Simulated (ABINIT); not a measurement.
Two runs on Sr3BiN (Pm-3m).

```cif
data_structure
_symmetry_space_group_name_H-M 'P 1'
_symmetry_Int_Tables_number 1
_cell_length_a 5.2349
_cell_length_b 5.2349
_cell_length_c 5.2349
_cell_angle_alpha 90.000
_cell_angle_beta 90.000
_cell_angle_gamma 90.000
_cell_volume 143.46
loop_
_atom_site_label
_atom_site_type_symbol
_atom_site_fract_x
_atom_site_fract_y
_atom_site_fract_z
_atom_site_occupancy
Sr1 Sr 0.50000 0.50000 0.00000 1
Sr2 Sr 0.00000 0.50000 0.50000 1
Sr3 Sr 0.50000 0.00000 0.50000 1
Bi4 Bi 0.00000 0.00000 0.00000 1
N5 N 0.50000 0.50000 0.50000 1
```

The cell and positions are those that the Materials Project relaxed with its own functionals (PBE, PBE+U or r2SCAN), kept fixed. Spin-orbit coupling is left out unless a run names it.

The first (ABINIT, G0W0 on LDA, norm-conserving files, 2×2×2 mesh, 161 bands, screening to 130.6 eV, Godby-Needs plasmon pole) moved the gap on the mesh from 0.26 eV to 0.43 eV.

What gap does the second give (ABINIT, evGW0 on LDA, norm-conserving files, 2×2×2 mesh, 161 bands, screening to 130.6 eV, Godby-Needs plasmon pole, carried to self-consistency)?

0.44 eV, that is +0.01 eV from the first. Updating the levels in G widens the gap a little.

The 2×2×2 mesh is coarse for this cell, which bears on the long-range parts of exchange and screening.

Where an edge is built on 6p states of lead, bismuth or thallium, scalar-relativistic gaps usually stand too wide, by a few tenths to over one eV.

Measured cost of this study's runs, whether or not they are used above (ABINIT, LDA, Sr3BiN, 5 atoms, cutoff 36 Ha), all on 4 MPI ranks of Arm Neoverse V1, shared host:

| run | k-mesh | bands | screening cutoff | frequencies | runs | wall time |
| --- | --- | --- | --- | --- | --- | --- |
| SCF | 4×4×4 | – | – | – | 1 | 61 s |
| states at fixed density | 2×2×2 | 177 | – | – | 1 | 82 s |
| screening | 2×2×2 | 161 | 4.8 Ha | plasmon pole | 1 | 55 s |
| G0W0 self-energy | 2×2×2 | 161 | 4.8 Ha | plasmon pole | 1 | 13 s |
| evGW0 self-energy, one cycle | 2×2×2 | 161 | 4.8 Ha | plasmon pole | 2 | 2.4 min each |

Each time is that of one step. Some steps read the files of earlier runs, which need not all be listed here.

[Paths, hosts, dates, memory and timing lines, banners, echoed tables and standing remarks are left out of the program output.]

[Logs are printed without paths, hosts, clocks, repeated set-up lines and the standing remarks that a program may print on its own settings, such as how far it seeks lower states.]

[Runs of the session that timed out or met a known fault of the program may be left out.]

[Hosts, paths, dates, database ids (printed as entryN), source tags and the programs' standing remarks are cut or masked in the printed files.]

[G0W0 gaps are taken among the corrected bands and points alone; a level outside them can change the order at an edge.]

[Where the unnamed code stands beside ABINIT at settings called matched, ABINIT's density can come from a denser mesh and the files from another edition; pairs whose starting gaps differed by over 0.03 eV were left out, so agreement reads better than it is.]
